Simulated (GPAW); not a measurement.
# Energy-loss spectra of PbS (Galena) at finite momentum

What would EELS show for PbS (Galena) at finite q? The cell comes from an older database entry, whose edges can differ from later determinations, mostly by under a per cent.

Main program and level: GPAW 26.7.0; DFT, LDA, plane-wave PAW (GPAW data sets), scalar-relativistic, RPA, finite momentum transfer.

The database entry behind the starting cell differs from later determinations by our own check (about 0.1 % short), so it need not match the best structure at ambient conditions.

**1. The starting structure**

It takes space group Fm-3m (No. 225, cubic). The conventional cell has a = 5.931 Å, b = 5.931 Å, c = 5.931 Å, α = 90.00°, β = 90.00°, γ = 90.00°. Nearest to Pb lie 6 S at 2.97 Å. Nearest to S lie 6 Pb at 2.97 Å. Farther neighbours and most contacts between anions are not listed.

**2. Ground state**

First the ground state: is it a metal or has it a gap?

This step: DFT, LDA, plane-wave PAW (GPAW data sets), scalar-relativistic, ground state (GPAW 26.7.0).

gs.py reads:

```python
from ase import Atoms
from ase.dft.bandgap import bandgap
from gpaw import GPAW, PW, FermiDirac

atoms = Atoms(['Pb', 'S'],
              cell=[[0.000000000000, 2.965750000000, 2.965750000000],
                    [2.965750000000, 0.000000000000, 2.965750000000],
                    [2.965750000000, 2.965750000000, 0.000000000000]],
              scaled_positions=[[0.000000000000, 0.000000000000, 0.000000000000],
                                [0.500000000000, 0.500000000000, 0.500000000000]],
              pbc=[True, True, True])
atoms.calc = GPAW(mode=PW(500), xc='LDA', kpts={'size': (7, 7, 7), 'gamma': True},
                  occupations=FermiDirac(0.05), maxiter=150, txt='gs.txt')
print('energy (eV)', atoms.get_potential_energy())
print('Fermi level (eV)', atoms.calc.get_fermi_level())
print('valence electrons', atoms.calc.get_number_of_electrons())
print('gap (eV)', bandgap(atoms.calc, output=None)[0])
print('direct gap (eV)', bandgap(atoms.calc, direct=True, output=None)[0])
atoms.calc.write('gs.gpw')
```

Command:

```
> OMP_NUM_THREADS=1 python gs.py
```

Numbers of over 12 decimals in the logs are rounded to 6 here.

The log of the run:

```text
__  _  _
 | _ |_)|_||  |
 |__||  | ||/\| - 26.7.0

Versions:
  Python: 3.12.14
  ASE:    3.29.0
  Numpy:  2.5.5
  Scipy:  1.18.1
  Libxc:  7.0.0

Input parameters:
  mode=PW(ecut=500.0),
  kpts=MonkhorstPack(size=(7, 7, 7), gamma=True),
  maxiter=150,
  occupations=Occupations(name='fermi-dirac', width=0.05, fixmagmom=False),
  xc=XC(name='LDA')

Diagonalizing LCAO Hamiltonian
Converting LCAO to pw mode

[...]
|          2 |       -10.803 |     2.000 |
|          3 |       -10.801 |     2.000 |
[...]
|         11 |        10.959 |     0.000 |
|         12 |        10.959 |     0.000 |

Gap: 0.867 eV
Transition (v -> c):
  (s=0, k=19, n=9, [0.43, 0.43, 0.43]) -> (s=0, k=19, n=10, [0.43, 0.43, 0.43])
No difference between direct/indirect transitions

--- standard output ---
energy (eV) -10.230552
Fermi level (eV) 6.061200
valence electrons 20.0
gap (eV) 0.867465
direct gap (eV) 0.867465
[key lines of the parts left out:]
Converged in 8 steps
Free energy:     -10.230556
dipole moment: (-25.169527, -25.169527, -25.169527)  # |e|*Ang
```

Wall time 8.2 s (1 thread of Arm Neoverse V1, shared host); peak memory 0.14 GiB.

Read-outs, printed or worked out from the files:

- energy: -10.23 eV
- Fermi energy: 6.061 eV
- gap on the k-mesh: 0.8675 eV
- direct gap on the mesh: 0.8675 eV
- electrons: 20

There is a gap, 0.87 eV on this mesh (points off the mesh can give less).

**3. Bands for the response**

The response needs many more empty bands than the density does.

This step: DFT, LDA, plane-wave PAW (GPAW data sets), scalar-relativistic, bands at fixed density (GPAW 26.7.0).

nscf.py reads:

```python
from ase.dft.bandgap import bandgap
from gpaw import GPAW, FermiDirac

calc = GPAW('gs.gpw').fixed_density(kpts={'size': (16, 16, 16), 'gamma': True}, nbands=43, convergence={'bands': 37},
                                    occupations=FermiDirac(0.001), txt='nscf.txt')
print('gap (eV)', bandgap(calc, output=None)[0])
print('direct gap (eV)', bandgap(calc, direct=True, output=None)[0])
print('top band over the Fermi level (eV)', min(calc.get_eigenvalues(kpt=k)[36] for k in range(len(calc.get_ibz_k_points()))) - calc.get_fermi_level())
calc.write('full.gpw', mode='all')
```

Command:

```
> OMP_NUM_THREADS=1 python nscf.py
```

The log of the run:

```text
Diagonalizing LCAO Hamiltonian
Converting LCAO to pw mode
convergence criteria:
- Maximum integral of absolute [eigenst]ate change: 4e-08 eV^2 / valence electron
maximum number of iterations: 150

SCF iterations
|iter     |      energy | eigst |  dens |
|iter:   1||             | +3.63 |       |
|iter:   2||             | +2.22 |       |
|iter:   3||             | +1.32 |       |
[...]
|iter:  16||             | -6.80 |       |
|iter:  17||             | -7.30 |       |
|iter:  18||             | -7.82c|       |
SCF steps: 18
  __  _  _
 | _ |_)|_||  |
 |__||  | ||/\| - 26.7.0

Versions:
  Python: 3.12.14
  ASE:    3.29.0
  Numpy:  2.5.5
  Scipy:  1.18.1
  Libxc:  7.0.0

Input parameters:
  mode=PW(ecut=500.0),
  convergence={'bands': 37},
  gpts=array([24, 24, 24]),
  kpts=MonkhorstPack(size=(16, 16, 16), gamma=True),
  maxiter=150,
  nbands=43,
  occupations=Occupations(name='fermi-dirac', width=0.001, fixmagmom=False),
  parallel={},
  xc=XC(name='LDA')

--- standard output ---
gap (eV) 0.187017
direct gap (eV) 0.187017
top band over the Fermi level (eV) 29.012188
```

Run time: 4.9 min. Hardware: 1 thread; peak memory 0.32 GiB.

This step gave:

```
gap on the k-mesh      : 0.1870 eV
direct gap on the mesh : 0.1870 eV
```

**4. Loss at finite momentum**

At finite momentum transfer the loss function −Im 1/ε shows plasmons and single-particle transitions.

This step: DFT, LDA, plane-wave PAW (GPAW data sets), scalar-relativistic, RPA, finite momentum transfer (GPAW 26.7.0).

eels.py reads:

```python
import numpy as np
from gpaw.response.df import DielectricFunction

df = DielectricFunction('full.gpw', frequencies={'type': 'nonlinear', 'domega0': 0.03, 'omega2': 8},
                        ecut=80,
                        eta=0.1,
                        nbands=37,
                        txt='df.txt')
for i, q_c in enumerate([[0.0000000000, 0.0000000000, 0.0625000000], [0.0000000000, 0.0000000000, 0.1875000000], [0.0000000000, 0.0000000000, 0.3125000000], [0.0000000000, 0.0000000000, 0.5000000000], [0.0000000000, 0.0000000000, 0.7500000000], [0.0000000000, 0.0000000000, 1.0000000000]]):
    df.get_eels_spectrum(xc='RPA', q_c=np.array(q_c), filename=f'eels_{i}.csv')
```

Command:

```
> OMP_NUM_THREADS=1 python eels.py
```

The log of the run:

```text
Using integrator: PointIntegrator
NonLinearFrequencyDescriptor(from 0.000 to 49.845 eV, 465 points)
Nonperiodic BCs:  [False False False]
Using integrator: PointIntegrator
NonLinearFrequencyDescriptor(from 0.000 to 49.845 eV, 465 points)
Nonperiodic BCs:  [False False False]

Calculating chi0 body with:
    Ground state adapter containing:
    Number of spins: 1
    Number of kpoints: 4096
    Number of irreducible kpoints: 145
    Number of completely occupied states: 10
    Number of partially occupied states: 10

    Linear response parametrization:
    q_c: [0.0, 0.0, 0.0625]
    Number of frequency points: 465
    Planewave cutoff: 80.0
    Number of bands: 37
    Number of planewaves: 71
    Broadening (eta): 0.1

Integrating chi0 body.

Symmetries of q_c:
    Direct symmetries (Uq -> q): 6
    Indirect symmetries (TUq -> q): 0
In total 6 allowed symmetries.

816 groups of equivalent kpoints. 80.078125% reduction.

Integral kind: spectral function
```

It took 5.4 min on 1 thread; peak memory 0.38 GiB.

Numbers from this step:

| Property | Result |
| --- | --- |
| centre of weight of the strongest loss peak in the window | 15.19 eV |

The loss function −Im 1/ε(q,E) has structure finer than the step of the table below, so its rows give means over 1 eV, whole bins alone (the curve runs from 0 to 28.9 eV). Peaks (eV: height): q = 0.11 Å⁻¹ 15.1: 2.32, 21.6: 1.62; q = 0.34 Å⁻¹ 9.1: 0.807, 15.3: 1.88, 21.8: 1.66; q = 0.57 Å⁻¹ 9.2: 0.914, 16.4: 1.34, 21.8: 1.63; q = 0.92 Å⁻¹ 9.0: 0.651, 23.3: 1.52; q = 1.38 Å⁻¹ 24.8: 1.20.

The momentum lies along (0.58, 0.58, -0.58); shown as far as the bands summed reach, 29 eV; sum at mesh points, not converged in k. Table of loss function −Im 1/ε(q,E) by energy loss; means over each step:

| energy loss (eV) | q = 0.11 Å⁻¹ | q = 0.34 Å⁻¹ | q = 0.57 Å⁻¹ | q = 0.92 Å⁻¹ | q = 1.38 Å⁻¹ |
| --- | --- | --- | --- | --- | --- |
| 1 | 0.00934 | 0.00459 | 0.00167 | 9.7e-4 | 0.00181 |
| 2 | 0.0198 | 0.0169 | 0.0110 | 0.00458 | 0.0125 |
| 3 | 0.0345 | 0.0272 | 0.0280 | 0.0178 | 0.0218 |
| 4 | 0.0637 | 0.0443 | 0.0350 | 0.0326 | 0.0372 |
| 5 | 0.108 | 0.0808 | 0.0520 | 0.0560 | 0.0736 |
| 6 | 0.203 | 0.150 | 0.0935 | 0.103 | 0.0978 |
| 7 | 0.305 | 0.239 | 0.166 | 0.124 | 0.116 |
| 8 | 0.444 | 0.400 | 0.347 | 0.233 | 0.142 |
| 9 | 0.466 | 0.738 | 0.819 | 0.595 | 0.209 |
| 10 | 0.551 | 0.543 | 0.639 | 0.517 | 0.311 |
| 11 | 0.706 | 0.601 | 0.502 | 0.481 | 0.294 |
| 12 | 0.811 | 0.716 | 0.538 | 0.433 | 0.315 |
| 13 | 0.788 | 0.775 | 0.682 | 0.479 | 0.295 |
| 14 | 1.43 | 1.15 | 0.923 | 0.574 | 0.309 |
| 15 | 2.21 | 1.75 | 1.23 | 0.740 | 0.378 |
| 16 | 1.79 | 1.68 | 1.27 | 0.710 | 0.371 |
| 17 | 0.846 | 1.07 | 1.13 | 0.751 | 0.385 |
| 18 | 0.642 | 0.731 | 0.871 | 0.772 | 0.438 |
| 19 | 0.796 | 0.888 | 0.988 | 0.882 | 0.620 |
| 20 | 0.999 | 0.952 | 0.986 | 1.06 | 0.660 |
| 21 | 1.10 | 1.10 | 1.14 | 1.12 | 0.806 |
| 22 | 1.33 | 1.41 | 1.49 | 1.43 | 0.858 |
| 23 | 0.739 | 0.855 | 1.09 | 1.46 | 0.963 |
| 24 | 0.557 | 0.659 | 0.816 | 1.15 | 1.13 |
| 25 | 0.503 | 0.565 | 0.633 | 0.820 | 1.11 |
| 26 | 0.512 | 0.510 | 0.558 | 0.692 | 0.910 |
| 27 | 0.537 | 0.524 | 0.517 | 0.608 | 0.912 |
| 28 | 0.563 | 0.536 | 0.499 | 0.540 | 0.837 |

**5. Loss with ALDA**

The adiabatic LDA kernel adds short-range exchange and correlation to the response; in crystals it binds no excitons.

This step: DFT, LDA, plane-wave PAW (GPAW data sets), scalar-relativistic, linear-response TDDFT with the ALDA kernel, finite momentum transfer (GPAW 26.7.0).

eels.py reads:

```python
import numpy as np
from gpaw.response.df import DielectricFunction

df = DielectricFunction('full.gpw', frequencies={'type': 'nonlinear', 'domega0': 0.03, 'omega2': 8},
                        ecut=80,
                        eta=0.1,
                        nbands=37,
                        txt='df.txt')
for i, q_c in enumerate([[0.0000000000, 0.0000000000, 0.2500000000], [0.0000000000, 0.0000000000, 0.5000000000]]):
    df.get_eels_spectrum(xc='ALDA', q_c=np.array(q_c), filename=f'eels_{i}.csv')
```

Command:

```
> OMP_NUM_THREADS=1 python eels.py
```

The log of the run:

```text
Using integrator: PointIntegrator
NonLinearFrequencyDescriptor(from 0.000 to 49.845 eV, 465 points)
Nonperiodic BCs:  [False False False]
Using integrator: PointIntegrator
NonLinearFrequencyDescriptor(from 0.000 to 49.845 eV, 465 points)
Nonperiodic BCs:  [False False False]

Calculating chi0 body with:
    Ground state adapter containing:
    Number of spins: 1
    Number of kpoints: 4096
    Number of irreducible kpoints: 145
    Number of completely occupied states: 10
    Number of partially occupied states: 10

    Linear response parametrization:
    q_c: [0.0, 0.0, 0.25]
    Number of frequency points: 465
    Planewave cutoff: 80.0
    Number of bands: 37
    Number of planewaves: 83
    Broadening (eta): 0.1

Integrating chi0 body.

Symmetries of q_c:
    Direct symmetries (Uq -> q): 6
    Indirect symmetries (TUq -> q): 0
In total 6 allowed symmetries.

816 groups of equivalent kpoints. 80.078125% reduction.

Integral kind: spectral function
```

The job ended after 1.9 min (1 thread; peak memory 1.1 GiB).

Numbers from this step:

* centre of weight of the strongest loss peak in the window: 21.33 eV

The loss function −Im 1/ε(q,E) has structure finer than the step of the table below, so its rows give means over 1 eV, whole bins alone (the curve runs from 0 to 28.9 eV). Peaks (eV: height): q = 0.46 Å⁻¹ 8.8: 0.896, 15.3: 1.65, 21.8: 1.90; q = 0.92 Å⁻¹ 8.8: 0.677, 22.3: 1.68.

The momentum lies along (0.58, 0.58, -0.58); shown as far as the bands summed reach, 29 eV; sum at mesh points, not converged in k. Loss function −Im 1/ε(q,E) against energy loss; means over each step:

| energy loss (eV) | q = 0.46 Å⁻¹ | q = 0.92 Å⁻¹ |
| --- | --- | --- |
| 1 | 0.00306 | 0.00108 |
| 2 | 0.0143 | 0.00510 |
| 3 | 0.0288 | 0.0199 |
| 4 | 0.0378 | 0.0373 |
| 5 | 0.0666 | 0.0654 |
| 6 | 0.126 | 0.122 |
| 7 | 0.215 | 0.150 |
| 8 | 0.409 | 0.329 |
| 9 | 0.794 | 0.632 |
| 10 | 0.556 | 0.510 |
| 11 | 0.490 | 0.496 |
| 12 | 0.599 | 0.460 |
| 13 | 0.739 | 0.524 |
| 14 | 1.07 | 0.622 |
| 15 | 1.54 | 0.796 |
| 16 | 1.54 | 0.765 |
| 17 | 1.15 | 0.816 |
| 18 | 0.849 | 0.831 |
| 19 | 1.06 | 0.984 |
| 20 | 1.04 | 1.18 |
| 21 | 1.30 | 1.31 |
| 22 | 1.56 | 1.65 |
| 23 | 0.957 | 1.50 |
| 24 | 0.735 | 1.03 |
| 25 | 0.597 | 0.775 |
| 26 | 0.519 | 0.646 |
| 27 | 0.496 | 0.539 |
| 28 | 0.492 | 0.500 |

**6. What came out**

| Item | Value |
| --- | --- |
| centre of weight of the strongest loss peak in the window (loss at finite momentum, q = 0.12 per Å) | 15.2 eV |
| centre of weight of the strongest loss peak in the window (loss with ALDA, q = 0.46 per Å) | 21.3 eV |

In words: At q = 0.11 Å⁻¹ the loss function has distinct maxima near 12.1 eV, 15.2 eV, 20.1 eV and 21.7 eV. Heights and fine structure depend on the k-mesh and the broadening typed. Spin-orbit coupling is left out although heavy atoms are present. The window ends at 29 eV, and stronger loss can lie above it. Excitons are missing, and the LDA gap shifts the onset of loss.

[Machine, clock and banner lines and Python warnings are left out of the logs.]

[Logs are printed without paths, hosts, clocks, repeated set-up lines and the standing remarks that a program may print on its own settings, such as how far it seeks lower states.]

[Hosts, paths, dates, database ids (printed as entryN), source tags and the programs' standing remarks are cut or masked in the printed files.]
